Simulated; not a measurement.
**Formation energy and levels of the interstitial O_i (void) in SiC (F-43m)**

Wanted: the transition levels of a interstitial in SiC (F-43m), from a cell of 54 host atoms with 1 O put in.

Program: an electronic-structure code. Level of theory: place-levels on r2SCAN runs: charge-transition levels and formation energies with image-charge correction and potential alignment at the atomic sites; PAW set soft_1. Results are calculated unless marked as measured.

Experimental background.

For SiC, cubic 3C zincblende (literature value), “Insight into the structural, elastic and electronic properties of a new orthorhombic 6O-SiC polytype” (2020, pmc:7200658) quotes earlier work: band gap (indirect gap) 2.4 eV [literature value; measurement temperature and method not stated].

### Step 1. Starting point

The cell holds 55 atoms: 27 Si, 27 C and 1 O. Cell: a = 9.242 Å, b = 9.242 Å, c = 9.242 Å, α = 60.0°, β = 60.0°, γ = 60.0°. It derives from SiC (space group F-43m). Nearest the centre at fractional (0.250, 0.250, 0.917): O55 at 0.00 Å, Si25 at 1.89 Å, Si7 at 1.89 Å, Si19 at 1.89 Å, Si29 at 1.89 Å, C20 at 2.18 Å, C8 at 2.18 Å, C2 at 2.18 Å.

Structure file:

```xyz
55
Lattice="0.0000 6.5349 6.5349 6.5349 0.0000 6.5349 6.5349 6.5349 0.0000" Properties=species:S:1:pos:R:3 pbc="T T T"
Si    0.0000    0.0000    0.0000
C     1.0891    1.0891    1.0891
Si    2.1783    2.1783    0.0000
C     3.2674    3.2674    1.0891
Si    4.3566    4.3566    0.0000
C     5.4457    5.4457    1.0891
Si    2.1783    0.0000    2.1783
C     3.2674    1.0891    3.2674
Si    4.3566    2.1783    2.1783
C     5.4457    3.2674    3.2674
Si    6.5349    4.3566    2.1783
C     7.6240    5.4457    3.2674
Si    4.3566    0.0000    4.3566
C     5.4457    1.0891    5.4457
Si    6.5349    2.1783    4.3566
C     7.6240    3.2674    5.4457
Si    8.7132    4.3566    4.3566
C     9.8023    5.4457    5.4457
Si    0.0000    2.1783    2.1783
C     1.0891    3.2674    3.2674
Si    2.1783    4.3566    2.1783
C     3.2674    5.4457    3.2674
Si    4.3566    6.5349    2.1783
C     5.4457    7.6240    3.2674
Si    2.1783    2.1783    4.3566
C     3.2674    3.2674    5.4457
Si    4.3566    4.3566    4.3566
C     5.4457    5.4457    5.4457
Si    6.5349    6.5349    4.3566
C     7.6240    7.6240    5.4457
Si    4.3566    2.1783    6.5349
C     5.4457    3.2674    7.6240
Si    6.5349    4.3566    6.5349
C     7.6240    5.4457    7.6240
Si    8.7132    6.5349    6.5349
C     9.8023    7.6240    7.6240
Si    0.0000    4.3566    4.3566
C     1.0891    5.4457    5.4457
Si    2.1783    6.5349    4.3566
C     3.2674    7.6240    5.4457
Si    4.3566    8.7132    4.3566
C     5.4457    9.8023    5.4457
Si    2.1783    4.3566    6.5349
C     3.2674    5.4457    7.6240
Si    4.3566    6.5349    6.5349
C     5.4457    7.6240    7.6240
Si    6.5349    8.7132    6.5349
C     7.6240    9.8023    7.6240
Si    4.3566    4.3566    8.7132
C     5.4457    5.4457    9.8023
Si    6.5349    6.5349    8.7132
C     7.6240    7.6240    9.8023
Si    8.7132    8.7132    8.7132
C     9.8023    9.8023    9.8023
O     7.6240    7.6240    3.2674
```

Known beforehand: the electronic dielectric constant, 7.06, and the static one, 10.43, computed on the host (DFPT, PBEsol, on the r2SCAN cell), and a cell off the functional's own equilibrium shifts the ionic part.

The cell's shortest repeat is 9.2 Å.

### Step 2. Charge states

Levels follow from differences of total energies between charge states, each relaxed by itself.

Random displacements of about 0.05 Å break the site symmetry at the start, so that the relaxation can reach a distorted minimum if there is one. Forces are taken on a 2×2×2 shifted mesh. The cell holds 2 electrons more than the neutral one, with a uniform background that keeps it neutral on the whole.

The sampling was tested on the host first: at the k-points planned (1x1x1 shifted 0.25 0.25 0.25) its energy lies 0.119 eV an atom from the dense-mesh value, so the final energies take a denser sampling.

One of the inputs; charge, spin and start change from state to state.

The input, qm2.relax/input.yaml:

```yaml
crystal:
  lattice:
    - [0.0, 2.17829624, 2.17829624]
    - [2.17829624, 0.0, 2.17829624]
    - [2.17829624, 2.17829624, 0.0]
  atoms:
    - { symbol: Si, position: [0.0, 0.0, 0.0] }
    - { symbol: C, position: [0.25, 0.25, 0.25] }
  supercell: [3, 3, 3]
  defects: [{ interstitial: { symbol: O, position: [0.25, 0.25, 0.916667] } }]
total_charge: -2
basis:
  ecutwfc: 500
  xc_grid: 2
hamiltonian:
  xc: r2scan
  pseudopotentials: { kind: paw, paw: { folder: soft_1 } }
kpoints:
  mp_grid: { grid: [2, 2, 2], shift: [0.5, 0.5, 0.5] }
scf:
  occupations: { method: fixed }
  max_iter: 60
output:
  forces: true
  charged_corrections: { epsilon: 7.06, static_epsilon: 10.43 }
relax:
  f_tol: 0.02
  max_steps: 80
  random_displacement: { amplitude: 0.05, seed: 4874 }
checkpoint:
  write: "../qm2.relax.run"
  compress: false
  write_wavefunctions: true
  write_every: 100000
```

The run is started by

```bash
dft run input.yaml --threads 4 --pin off --max-ram 7536MiB --backend cpu --events-out ev --progress --plain --runs-dir out
```

The run of this state that the levels use, under r2SCAN:

The input, qm2.point/input.yaml:

```yaml
crystal:
  checkpoint: "../qm2.relax.run"
  host: checkpoint
total_charge: -2
basis:
  ecutwfc: 500
  xc_grid: 2
hamiltonian:
  xc: r2scan
  pseudopotentials: { kind: paw, paw: { folder: soft_1 } }
kpoints:
  mp_grid: { grid: [2, 2, 2], shift: [0.5, 0.5, 0.5] }
scf:
  occupations: { method: fixed }
  max_iter: 60
output:
  forces: true
  eigenvalues: true
  charged_corrections:
    epsilon: 7.06
    static_epsilon: 10.43
    defect_position: [0.25, 0.25, 0.916667]
  eigenstates: { localisation: true }
  populations: true
checkpoint:
  read: "../qm2.relax.run"
  write: "../qm2.point.run"
  compress: false
  write_wavefunctions: false
  write_every: 100000
```

Relaxations under r2SCAN at a 2×2×2 shifted mesh; times on 4 threads of Arm Neoverse V1, shared host:

| charge | moment (μB) | occupations | outcome | steps | largest displacement against the far atoms (Å) | time |
| --- | --- | --- | --- | --- | --- | --- |
| −2 | 0 | fixed | converged | 5 | 0.13 | 2.5 min |
| −1 | 1 | fixed | converged | 8 | 0.14 | 8.7 min |
| 0 | 0 | fixed | converged | 11 | 0.13 | 4.7 min |
| 0 | 2 | fixed | converged | 8 | 0.12 | 8.7 min |

Single points under r2SCAN at a 2×2×2 shifted mesh; times on 4 threads of Arm Neoverse V1, shared host:

| charge | moment (μB) | occupations | outcome | time |
| --- | --- | --- | --- | --- |
| −2 | 0 | fixed | converged | 22 s |
| −1 | 1 | fixed | converged | 56 s |
| 0 | 0 | fixed | converged | 28 s |
| 0 | 2 | fixed | converged | 59 s |

Distances (Å) from O55 to the nearest atoms after relaxation with r2SCAN:

| charge | moment (μB) | 1. | 2. | 3. | 4. | 5. | 6. |
| --- | --- | --- | --- | --- | --- | --- | --- |
| −2 | 0 | Si 1.79 | Si 1.79 | Si 1.79 | Si 1.79 | C 2.31 | C 2.31 |
| −1 | 1 | Si 1.82 | Si 1.83 | Si 1.83 | Si 1.83 | C 2.24 | C 2.26 |
| 0 | 0 | Si 1.78 | Si 1.86 | Si 1.87 | Si 1.88 | C 2.25 | C 2.28 |
| 0 | 2 | Si 1.84 | Si 1.85 | Si 1.85 | Si 1.88 | C 2.27 | C 2.28 |

### Step 3. Placing the levels, r2SCAN

A charged cell interacts with its images and the background, and its potential has another zero than the host's. place-levels removes the first by a point-charge model, screened by the static dielectric constant since the ions have relaxed around the charge, and the second by comparing potentials at atoms far from the defect.

The host is a run of the defect-free crystal in the same cutoffs, grids and k-points, so that basis and sampling errors cancel in part in the differences. The host is run in a cell of 2 atoms on a matching mesh. Its band edges are searched through the zone by a band path, so the gap is smaller than, or equal to, that on the mesh. Chemical potentials are energies per atom of O (O2 molecule), run with the same functional and cutoff.

The input, levels.point.yaml:

```yaml
host:
  run: host.point.run
states: [qm2.point.run, qm1_M1.point.run, q0.point.run, q0_M2.point.run]
geometry_from:
  qm2.point.run: qm2.relax.run
  qm1_M1.point.run: qm1_M1.relax.run
  q0.point.run: q0.relax.run
  q0_M2.point.run: q0_M2.relax.run
  host.point.run: host.relax.run
chemical_potentials:
  O:
    energy: -565.989614
    dataset: <sha256 of the dataset>
epsilon: 7.06
static_epsilon: 10.43
vertical:
  - { from: qm2.point.run, to: qm2.point_neutral.run }
  - { from: qm1_M1.point.run, to: qm1_M1.point_neutral.run }
```

The run is started by

```bash
dft place-levels levels.point.yaml -- --threads 4 --pin off --max-ram 7536MiB
```

Numbers of over 12 decimals in the logs are rounded to 6 here.

What it wrote:

```text
[... repeated set-up lines and file paths are left out, and long positions are rounded to six places ...]
(0/-1) 0.243 eV above the valence edge, 1.467 eV under the conduction edge
(-1/-2) 0.748 eV above the valence edge, 0.962 eV under the conduction edge
formation energy of charge 0: +4.327 eV with the Fermi level at the valence edge
formation energy of charge -1: +4.570 eV with the Fermi level at the valence edge
formation energy of charge -2: +5.318 eV with the Fermi level at the valence edge
vertical -2 to 0: no energy, since no alignment is typed
  the change from vertical[0].from (qm2.point.run) to vertical[0].to (qm2.point_neutral.run): by its potential at epsilon 7.06 it stands at 0.285 0.285 0.951, with an rms radius of about 3.5 Å (2.0 2.0 2.0 Å across the planes of the cell's vectors); [...]
vertical -1 to 0: no energy, since no alignment is typed
  the change from vertical[1].from (qm1_M1.point.run) to vertical[1].to (qm1_M1.point_neutral.run): by its spins about the atoms it stands at 0.265 0.244 0.930, with an rms radius of about 2.9 Å (1.7 1.7 1.7 Å across the planes of the cell's vectors); [...]
  edges by r2scan, gap 1.710 eV; the host is sampled to repeats of 18.48 Å
  the defect's cells are sampled to repeats of 18.48 Å, like sampling
  charge 0: +0.000 eV for its dipole among its images, +0.000 omitted
  charge -1: -24617.9589 eV with its correction of +0.070 eV, at epsilon 10.43, aligned at sites: +0.1721 eV, mean over 24 atomic sites at or beyond 4.62 Å from the defect at [0.2500, 0.2500, 0.9167], with +0.000000 for the charge's moments and without [...]
  charge -2: -24607.8333 eV with its correction of +0.547 eV, at epsilon 10.43, aligned at sites: +0.2106 eV, mean over 24 atomic sites at or beyond 4.62 Å from the defect at [0.2500, 0.2500, 0.9167], with +0.000000 for the charge's moments and without [...]
  charge 0: states[2] (q0.point.run) stands 0.078 eV higher, with a moment of 0.00 μB against 2.00
  of states[3] (q0_M2.point.run): its alignment with the host at atomic sites is doubtful: the mean over the far sites moves by +0.0971 eV from their farther parts to their nearer, more than 0.05 eV. [...]
  of states[1] (qm1_M1.point.run): it parts from the run at its places by a charge that spreads by about 1.7 Å along one vector (1.3 Å or more is wide), by the spins about the atoms, where the cell does not tell a trapped carrier from a band state. [...]
  of states[0] (qm2.point.run): it parts from the run at its places by a charge that spreads by about 2 Å along one vector (1.3 Å or more is wide), by its potential at epsilon 7.06, taken for that of held ions (one typed too small widens it), where the cell [...]
  of states[2] (q0.point.run): its alignment with the host at atomic sites is doubtful: the mean over the far sites moves by +0.1018 eV from their farther parts to their nearer, more than 0.05 eV. [...]
  of vertical[0].from (qm2.point.run): it parts from the run at its places by a charge that spreads by about 2 Å along one vector (1.3 Å or more is wide), by its potential at epsilon 7.06, taken for that of held ions (one typed too small widens it), where the [...]
  of vertical[0].to (qm2.point_neutral.run): band_overlap_at_count; unresolved_pair_at_count
  of vertical[1].from (qm1_M1.point.run): stability_check_not_made; [...]
  of vertical[1].to (qm1_M1.point_neutral.run): band_overlap_at_count
```

It took 0.34 s on 4 threads of Arm Neoverse V1, shared host.

Levels between the charges placed, in eV above the valence top:

|  | gap (eV) | (0/−1) | (−1/−2) |
| --- | --- | --- | --- |
| r2SCAN | 1.71 | 0.24 | 0.75 |

Corrections by state:

| charge | moment (μB) | image terms and alignment (eV) | band filling (eV) | ε used | over the lowest of its charge, as the program ranks them, band filling apart (eV) |
| --- | --- | --- | --- | --- | --- |
| 0 | 2.0 | 0.000 | - | - | 0.000 |
| −1 | 1.0 | 0.070 | - | 10.43 | 0.000 |
| −2 | 0.0 | 0.547 | - | 10.43 | 0.000 |
| 0 | 0.0 | 0.000 | - | - | 0.078 |

The charged structures listed were also run neutral, and place-levels reads from each pair, by the potential or the spins, how wide the charge is by which they differ; that can be the carrier of either run.

| charge | rms radius (Å) | spread where it is widest against the cell (Å) | wide from (Å) | reading |
| --- | --- | --- | --- | --- |
| −1 | 2.9 | 1.73 | 1.31 | wide |
| −2 | 3.5 | 2.02 | 1.31 | wide |

The neutral runs of these pairs need not share the spin of the lowest neutral state, and very wide values only mean spread over the cell.

From the program's caveats on the states, each cut to its opening words:

- charge 0 (2 μB): its alignment with the host at atomic sites is doubtful: the mean over the far sites moves by +0.0971 eV from their farther parts to their nearer, more than [...]
- charge 0 (2 μB), −1 (1 μB): flagged: stability check not made
- charge −1 (1 μB): it parts from the run at its places by a charge that spreads by about 1.7 Å along one vector (1.3 Å or more is wide), by the spins about the atoms, where the [...]
- charge −1 (1 μB): its alignment with the host at atomic sites is doubtful: the mean over the far sites moves by +0.1072 eV from their farther parts to their nearer, more than [...]
- charge −2: it parts from the run at its places by a charge that spreads by about 2 Å along one vector (1.3 Å or more is wide), by its potential at epsilon 7.06, taken for [...]
- charge −2: its alignment with the host at atomic sites is doubtful: the mean over the far sites moves by +0.1305 eV from their farther parts to their nearer, more than [...]
- charge 0: its alignment with the host at atomic sites is doubtful: the mean over the far sites moves by +0.1018 eV from their farther parts to their nearer, more than [...]
- charge 0: filled levels lie above empty ones at the fixed electron count

The host's formation energy from the elements is -0.356 eV per atom; it sets how far the chemical potentials can move.

Limit set by the element alone; other compounds of these elements are not counted. Chemical potentials from the elements' reference states: C 0.00 eV, Si -0.71 eV, O 0.00 eV. Formation energies (C-rich), with the Fermi level at the valence top and at the conduction bottom (gap 1.71 eV):

| charge | at valence top (eV) | at conduction bottom (eV) | correction included (eV) |
| --- | --- | --- | --- |
| 0 | 4.33 | 4.33 | 0.00 |
| −1 | 4.57 | 2.86 | 0.07 |
| −2 | 5.32 | 1.90 | 0.55 |

(Fermi level (eV), lowest formation energy (eV)): (0.00, 4.33), (0.16, 4.33), (0.31, 4.26), (0.47, 4.10), (0.62, 3.95), (0.78, 3.77), (0.93, 3.45), (1.09, 3.14), (1.24, 2.83), (1.40, 2.52), (1.55, 2.21), (1.71, 1.90)

Limit set by the element alone; other compounds of these elements are not counted. Chemical potentials from the elements' reference states: Si 0.00 eV, C -0.71 eV, O 0.00 eV. Formation energies (Si-rich), with the Fermi level at the valence top and at the conduction bottom (gap 1.71 eV):

| charge | at valence top (eV) | at conduction bottom (eV) | correction included (eV) |
| --- | --- | --- | --- |
| 0 | 4.33 | 4.33 | 0.00 |
| −1 | 4.57 | 2.86 | 0.07 |
| −2 | 5.32 | 1.90 | 0.55 |

```tsv
Fermi level (eV)	lowest formation energy (eV)
0.00	4.33
0.16	4.33
0.31	4.26
0.47	4.10
0.62	3.95
0.78	3.77
0.93	3.45
1.09	3.14
1.24	2.83
1.40	2.52
1.55	2.21
1.71	1.90
```

### Step 4. Outcome

```
gap of the host                                                          : 1.71 eV (r2SCAN)
level (0/minus 1)                                                        : 0.24 eV above the valence top
level (minus 1/minus 2)                                                  : 0.75 eV above the valence top
lowest of the charges placed, just above the valence top (0.02 eV)       : 0
lowest of the charges placed, just below the conduction bottom (0.02 eV) : −2
lowest formation energy at mid-gap of the charges run, C-rich            : 3.61 eV
lowest formation energy at mid-gap of the charges run, Si-rich           : 3.61 eV
```

In words: Of the charges placed (−2, −1 and 0), the lowest changes at 0.24 eV (0/−1) and 0.75 eV (−1/−2) above the valence top, in a gap of 1.71 eV. Charges above 0 and below −2 were not placed, so these runs say nothing of levels that involve them. States placed: 0 at 2 μB and 0 μB; −1 at 1 μB; −2 at 0 μB. Other spin states or structures, where not listed, weren't placed. O is taken at its element; compounds, which aren't counted here, bound the chemical potentials and would shift these formation energies. The program doubts the alignment of potentials for at least one state, a sign that the cell is small. Keep in mind: r2SCAN makes the gap too small and tends to spread out bound carriers; where a gas molecule sets a chemical potential or the host's formation energy, its binding is uncorrected.

Comparison with the measured values:

| quantity | measured | r2SCAN |
| --- | --- | --- |
| band gap (least gap of the host) (eV) | 2.4 | 1.71 (-0.69 eV) |

Measured values from pmc:7200658 (2020).

Verdict: The band gap is off by -0.69 eV: a clear miss. Local and semilocal functionals usually give gaps below the measured ones. Zero-point and thermal motion shift the measured gap.

[Logs are printed without paths, hosts, clocks, repeated set-up lines and the standing remarks that a program may print on its own settings, such as how far it seeks lower states.]

[Hosts, paths, dates, database ids (printed as entryN), source tags and the programs' standing remarks are cut or masked in the printed files.]

[Where a table of states has a column of steps, it counts the stored structures, which are thinned; the runs took as many ionic steps or more.]

[A defect's name tells the site on which it was built; relaxed atoms can leave that site.]

[For some hosts the program warned that the k-mesh of the response run may be too coarse for force constants and the static dielectric constant; such warnings are not shown here.]
